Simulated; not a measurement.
# V_N in Si3N4 (P6_3/m), charge 0, part 2 of 2

One charge state (0) of a vacancy in Si3N4 (P6_3/m), run in a cell of 392 host atoms with 1 N taken out.

Plane-wave PAW DFT, PBEsol; relaxation and single points of a defect supercell.

So far. Step 3 (Single point on the relaxed structure): The largest moments in the atoms' spheres: Si239 0.06, Si225 0.06, N261 0.03, N234 0.03, N333 0.02, N347 0.02 μB.

**4. Single point on the relaxed structure**

Level of this step: plane-wave PAW DFT, PBEsol; single point of a supercell; PAW set soft_1.

The energy is taken again at one point at (¼, ¼, ¼), on the same structure. This run also reports how far each state near the gap is spread, and the spin density at the nuclei.

The sampling is now one point at (¼, ¼, ¼).

Input file q0_M1.quarter/input.yaml:

```yaml
crystal:
  checkpoint: "../q0_M1.relax.run"
  host: checkpoint
basis:
  ecutwfc: 420
  xc_grid: 2
hamiltonian:
  xc: pbesol
  pseudopotentials: { kind: paw, paw: { folder: soft_1 }, xc_functional: pbe }
kpoints:
  mp_grid: { grid: [1, 1, 1], shift: [0.25, 0.25, 0.25] }
magnetization:
  spin_polarized: true
  initial_magnetization: 1
  spin_locking: { lock_magnetization: hard }
scf:
  occupations: { method: fixed }
  max_iter: 60
output:
  forces: true
  charged_corrections:
    epsilon: [4.29, 4.29, 4.37]
    static_epsilon: [8.29, 8.29, 8.25]
    defect_position: [0.650197, 0.485192, 0.464286]
  eigenvalues: true
  eigenstates: { localisation: true }
  efg: {}
checkpoint:
  read: "../q0_M1.relax.run"
  write: "../q0_M1.quarter.run"
  compress: false
  write_wavefunctions: false
  write_every: 100000
```

Run with:

```
$ dft run input.yaml --threads 32 --pin off --max-ram 84787MiB --backend cuda --events-out ev --progress --plain --runs-dir out --max-vram 78GiB
```

Numbers of over 12 decimals in the logs are rounded to 6 here.

What it wrote:

```text
[...]
GPU FFT provider: cuFFT
GPU libraries: cuBLAS 13.8.1, cuFFT 12.4.0, cuSOLVER 12.3.2
[...]
Crystal: 391 atoms, lattice volume = 4102.396 Å³
Basis set: ecut = 420 eV, 80253 PW (Γ), exchange–correlation on 216×216×288 points (8 copies of the dense FFT grid, shifted against one another)
Bands: 1285, of which v1, the nominal top of the filled ones, is band 894 counted from 1 (893 counted from 0)
Symmetry: 1 space group operations
[...]
k-points: 1
[...]
GPU buffer pool allocated for 1679616 grid points (all kernels)
[...]
iter 1 solved again at ethr=1.41e-7 eV; its pass at ethr=3.10e-3 eV (dr2=2.52e-3 eV) is discarded
[...]
SCF iter   6: F=-189283.113953 eV  HF=-189283.113953 eV  |Δ(HF+E_count)|=   3.26e-8  Δρ=2.43e-7 (↑2.43e-7 ↓2.32e-7)  dr2=8.53e-9  dr2_m=1.18e-10  M=1.000 μB ∫|m|=1.068 μB  Hψ=5701
SCF 1 converged in 6 iterations: F = -189283.113953 eV  dr2 = 8.53e-9
[...]
SCF converged after 6 iterations
[...]
Magnetization: 1.0000 μB (894.0000 up, 893.0000 down)
Absolute magnetization: 1.0706 μB (∫|ρ↑−ρ↓|, with the PAW one-centre terms)
[...]
Per-site moments (μB) at R_I (Å): [(-2.1140267329785705e-8, 0.714779), (7.033706443065808e-8, 0.714669), (-1.2767615697596234e-6, 0.714492), [... 6 left out ...]
Free energy (F): -189283.113953 eV
[...]
Internal energy: -189283.113953 eV  (E = F + TS)
E sigma→0 (E₀):  -189283.113953 eV
Fermi energy:    9.554743 (↑ 9.554743, ↓ 7.921015) eV
[...]
--- Forces (eV/Å), atoms counted from 1 ---
  atom   1  Si    -0.00220584    -0.00083037    -0.00126996
  atom   2  Si    -0.00173159    -0.00331977    -0.00106659
  [... 4 atoms left out ...]
  [... 385 more lines of this table ...]
  max |Σ_I F_I| component: 2.86e-5 eV/Å
--- PAW observables at the nuclei: V_zz in 10²¹ V/m², potentials from the cell's mean, atoms counted from 1 ---
  [...]
--- Band table (eV) ---
[...]
```

Elapsed: 27 s, on 1 × NVIDIA GB200 with 32 threads of Arm Neoverse V2, shared host; peak memory 5.1 GiB; 8.4 min of CPU time.

Under PBEsol at one point at (¼, ¼, ¼) the largest force component on this structure is 0.02 eV/Å.

From eigenstates.tsv, first k-point; energies on the run's zero. The participation number counts the atoms that a state is spread over, of 391; bands count from 0.

| spin | band | energy (eV) | occupation | participation | largest share on | share |
| --- | --- | --- | --- | --- | --- | --- |
| down | 887 | 7.839 | 1.00 | 66.9 | N189 | 0.03 |
| down | 888 | 7.850 | 1.00 | 63.6 | N35 | 0.03 |
| down | 889 | 7.863 | 1.00 | 216.8 | N134 | 0.01 |
| down | 890 | 7.889 | 1.00 | 95.5 | N342 | 0.02 |
| down | 891 | 7.909 | 1.00 | 183.8 | N120 | 0.01 |
| down | 892 | 7.921 | 1.00 | 198.4 | N286 | 0.02 |
| down | 893 | 10.280 | 0.00 | 8.0 | Si239 | 0.23 |
| down | 894 | 11.333 | 0.00 | 9.6 | Si337 | 0.22 |
| down | 895 | 12.038 | 0.00 | 15.3 | Si337 | 0.20 |
| down | 896 | 12.511 | 0.00 | 328.5 | Si341 | 0.01 |
| down | 897 | 12.621 | 0.00 | 224.2 | Si200 | 0.01 |
| up | 888 | 7.849 | 1.00 | 61.1 | N35 | 0.03 |
| up | 889 | 7.861 | 1.00 | 217.4 | N134 | 0.01 |
| up | 890 | 7.887 | 1.00 | 93.1 | N342 | 0.02 |
| up | 891 | 7.908 | 1.00 | 184.0 | N120 | 0.01 |
| up | 892 | 7.919 | 1.00 | 195.8 | N286 | 0.02 |
| up | 893 | 9.555 | 1.00 | 8.3 | Si239 | 0.23 |
| up | 894 | 11.175 | 0.00 | 9.2 | Si337 | 0.23 |
| up | 895 | 11.879 | 0.00 | 13.8 | Si337 | 0.21 |
| up | 896 | 12.509 | 0.00 | 332.4 | Si341 | 0.01 |
| up | 897 | 12.619 | 0.00 | 215.8 | Si200 | 0.01 |
| up | 898 | 12.625 | 0.00 | 342.5 | Si257 | 0.01 |

Under PBEsol at one point at (¼, ¼, ¼), the highest filled state is spin up, spread over 8 of 391 atoms, and the lowest empty one, 0.72 eV above it, is spin down, spread over 8 of 391 atoms.

The largest moments in the atoms' spheres: Si239 0.06, Si225 0.06, N261 0.03, N234 0.03, N333 0.02, N347 0.02 μB.

Isotropic hyperfine couplings from the contact spin densities (Fermi contact term with core polarisation, no dipolar part), the largest:

| atom | isotope | distance from the centre (Å) | contact spin density (e/Å³) | A (MHz) |
| --- | --- | --- | --- | --- |
| Si239 | 29Si | 1.73 | 3.86 | -507.8 |
| Si225 | 29Si | 1.72 | 3.55 | -467.2 |
| Si337 | 29Si | 1.48 | -0.317 | 41.7 |
| Si252 | 29Si | 4.52 | 0.215 | -28.3 |
| Si211 | 29Si | 4.52 | 0.212 | -28.0 |
| N234 | 14N | 3.01 | 0.390 | 18.7 |
| N261 | 14N | 3.01 | 0.388 | 18.6 |
| N333 | 14N | 2.73 | 0.257 | 12.3 |
| N347 | 14N | 2.72 | 0.235 | 11.2 |
| Si325 | 29Si | 4.13 | 0.0715 | -9.4 |

**5. Outcome**

```json
{
 "charge": "0",
 "total moment": "1.00 μB, locked in the input",
 "energy gained in the first finished relaxation of this state as set up": "9.83 eV, from the randomly displaced start",
 "largest displacement from the ideal sites": "0.27 Å",
 "atoms nearest to the centre": "Si 1.48, Si 1.72, Si 1.73, N 2.69, N 2.72, N 2.73, N 2.75, N 2.75 Å",
 "largest moment in an atom's sphere": "0.06 μB on Si239, 1.7 Å from the centre; 1 other comes within a tenth of that",
 "highest filled state at the first k-point": "spin up, spread over 8 of 391 atoms",
 "lowest empty state at the first k-point": "0.72 eV above it, spin down, spread over 8 of 391 atoms",
 "largest contact hyperfine coupling": "-508 MHz (29Si, Si239)"
}
```

**Reading.** At charge 0 the cell relaxes by 9.83 eV from its start (a figure that depends in part on that start) in its first finished relaxation; after the last one (PBEsol) atoms stand up to 0.27 Å from the ideal sites; at the first k-point the highest filled state is spread over 8 of 391 atoms and the lowest empty one lies 0.72 eV above it. place-levels (PBEsol) holds charge 0 at 1 μB, and puts (+1/0) at 1.62 eV above the valence top, with a gap of 4.19 eV. The energy fell by 9.834 eV from the randomly displaced start; against the sites as typed, Si337 ends farthest off, by 0.27 Å. Keep in mind: one k-point off the zone centre stands for the whole zone; PBEsol makes the gap too small and tends to spread out bound carriers.

[Logs are printed without paths, hosts, clocks, repeated set-up lines and the standing remarks that a program may print on its own settings, such as how far it seeks lower states.]

[Hosts, paths, dates, database ids (printed as entryN), source tags and the programs' standing remarks are cut or masked in the printed files.]

[A defect's name tells the site on which it was built; relaxed atoms can leave that site.]

[For some hosts the program warned that the k-mesh of the response run may be too coarse for force constants and the static dielectric constant; such warnings are not shown here.]
